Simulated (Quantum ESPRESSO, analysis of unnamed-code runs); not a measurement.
# Calculated records

Some values are withheld and marked by numbers in brackets.

```
! title: AlN (P6_3mc):C_N (−1), modes by finite differences (Quantum ESPRESSO)
! method: Quantum ESPRESSO plane-wave DFT, PBE, GBRV 1.5 PBE potentials; relaxation of all atoms of a defect supercell at fixed charge in a uniform background (and 2 further levels or steps)
! program: Quantum ESPRESSO 7.5 and analysis of the unnamed code runs 0.2.0
! settings of one run: cutoff 612.256 eV, 72 bands, valence Al: 3.0, C: 4.0, N: 5.0 e, potential kinds Al: us, C: us, N: us
! cost: 31 runs, 3.7 min in all on 4 MPI ranks of Arm Neoverse V1, shared host (the runs of this entry)
! notes: The cell carries charge −1 in a uniform background. The program’s warnings: negative rho. Limits: harmonic modes at zero temperature, one cell at the zone centre, and PBE’s own bond lengths, which move frequencies by a few per cent; hydrogen in a bridge or a short hydrogen bond is strongly anharmonic, and modes on the outer displaced atoms depend on the cut.
! atoms displaced: 5
! highest modes: [1]
! highest mode lies on: [2]
CELL_PARAMETERS angstrom
6.26472 0.00000 0.00000
-3.13236 5.42541 0.00000
0.00000 0.00000 10.04762
ATOMIC_POSITIONS crystal
Al 0.33410 0.16602 0.24856
Al 0.16614 0.33386 0.49477
N 0.33424 0.16585 0.44117
N 0.16618 0.33396 0.19386
Al 0.33284 0.16707 0.74842
Al 0.16616 0.33385 0.00009
N 0.33154 0.16839 0.94178
N 0.16610 0.33379 0.68974
Al 0.33407 0.66976 0.24861
Al 0.16590 0.83377 0.49832
N 0.33419 0.66999 0.44120
N 0.16773 0.83470 0.18773
Al 0.33283 0.66726 0.74842
Al 0.16495 0.83322 0.99618
N 0.33156 0.66467 0.94175
N 0.17112 0.83633 0.69535
Al 0.83033 0.16602 0.24855
Al 0.66629 0.33416 0.49830
N 0.83004 0.16584 0.44117
N 0.66541 0.33240 0.18771
Al 0.83266 0.16707 0.74844
Al 0.66674 0.33508 0.99619
N 0.83531 0.16845 0.94180
N 0.66361 0.32879 0.69535
Al 0.83283 0.66729 0.25254
Al 0.66627 0.83378 0.49833
C 0.83282 0.66726 0.44697
N 0.66534 0.83470 0.18772
Al 0.83277 0.66713 0.73977
Al 0.66673 0.83327 0.99618
N 0.83281 0.66721 0.93736
N 0.66360 0.83631 0.69536
```

**Question.** What are the withheld values?

[1] highest modes (Al16CN15 (C_N)): 835 (2 modes), 681, 569, 498 (2 modes) cm⁻¹. The highest mode lies at 835 cm⁻¹, with a share of 0.81 on C27.
[2] highest mode lies on (Al16CN15 (C_N)): C27, share 0.81. The highest mode lies at 835 cm⁻¹, with a share of 0.81 on C27.

[Logs are printed without paths, hosts, clocks, repeated set-up lines and the standing remarks that a program may print on its own settings, such as how far it seeks lower states.]

[Hosts, paths, dates, database ids (printed as entryN), source tags and the programs' standing remarks are cut or masked in the printed files.]
